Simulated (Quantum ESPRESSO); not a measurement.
# MgO (Periclase): electronic free energy of the static lattice less the lowest against volume, fitted and tested on a withheld row

The database entry behind the starting cell differs from later determinations by our own check (about 0.1 % long), so it need not match the best structure at ambient conditions.

System: MgO (Periclase), 1 Mg and 1 O in the cell, space group Fm-3m. From the study “MgO (Periclase): from strain to phonon shift”.

Method: DFT PBE, scalar-relativistic, plane waves, PseudoDojo norm-conserving pseudopotentials (Quantum ESPRESSO 7.5). Settings shared by all rows: cutoff 92 Ry, 12×12×12 k-mesh, fixed occupations, SCF threshold 1.00e-12 Ry.

Each row is one run; the cell is scaled evenly and the fractional positions agree within 0.0002.

Results; the value marked ? is withheld (times on 4 MPI ranks of Intel Xeon Platinum 8488C (Sapphire Rapids), shared host):

```csv
volume (Å³/atom),electronic free energy of the static lattice less the lowest (meV/atom),time
9.039,17.92,6.9 s
9.3275,?,9.3 s
9.616,0.00,7.3 s
9.9045,3.81,8.7 s
10.193,14.56,9.6 s
```

Q: Fit the rows given and predict the electronic free energy of the static lattice less the lowest at volume = 9.3275 Å³/atom.

**Law.** Energy against volume follows the Birch–Murnaghan form, which is a polynomial in the Eulerian strain: second order (which fixes B′ at 4), a parabola in t = (V/9.616)^(−2/3) − 1. In symbols, E = c0 + c1 t + c2 t², with electronic free energy of the static lattice less the lowest in meV/atom.

**Fit.** Least squares on 4 rows gives c0 = 0.0022696, c1 = 1.4756 and c2 = 10066.4.

```csv
volume (Å³/atom),t,computed,fit,computed − fit
9.039,0.042116,17.92,17.920,0.000
9.616,0,0.00,0.002,-0.002
9.9045,-0.019514,3.81,3.807,0.003
10.193,-0.038104,14.56,14.561,-0.001
```

The slope vanishes at t = -7.33e-5, so the minimum lies at V = 9.616 × (1 + t)^(−3/2) = 9.617 Å³/atom. There B = V d²E/dV² = (4/9)(1 + t)² (d²E/dt²) / V = 149 GPa.

**Prediction.** At volume = 9.3275 Å³/atom, t = 0.020515, so the law predicts 4.269 meV/atom. The computed value is 4.26 meV/atom, 0.009 below the prediction. The row lies between fitted rows, so this is an interpolation.

[Host names and launcher messages were left out of these logs when they were recorded.]

[Logs are printed without paths, hosts, clocks, repeated set-up lines and the standing remarks that a program may print on its own settings, such as how far it seeks lower states.]

[Hosts, paths, dates, database ids (printed as entryN), source tags and the programs' standing remarks are cut or masked in the printed files.]
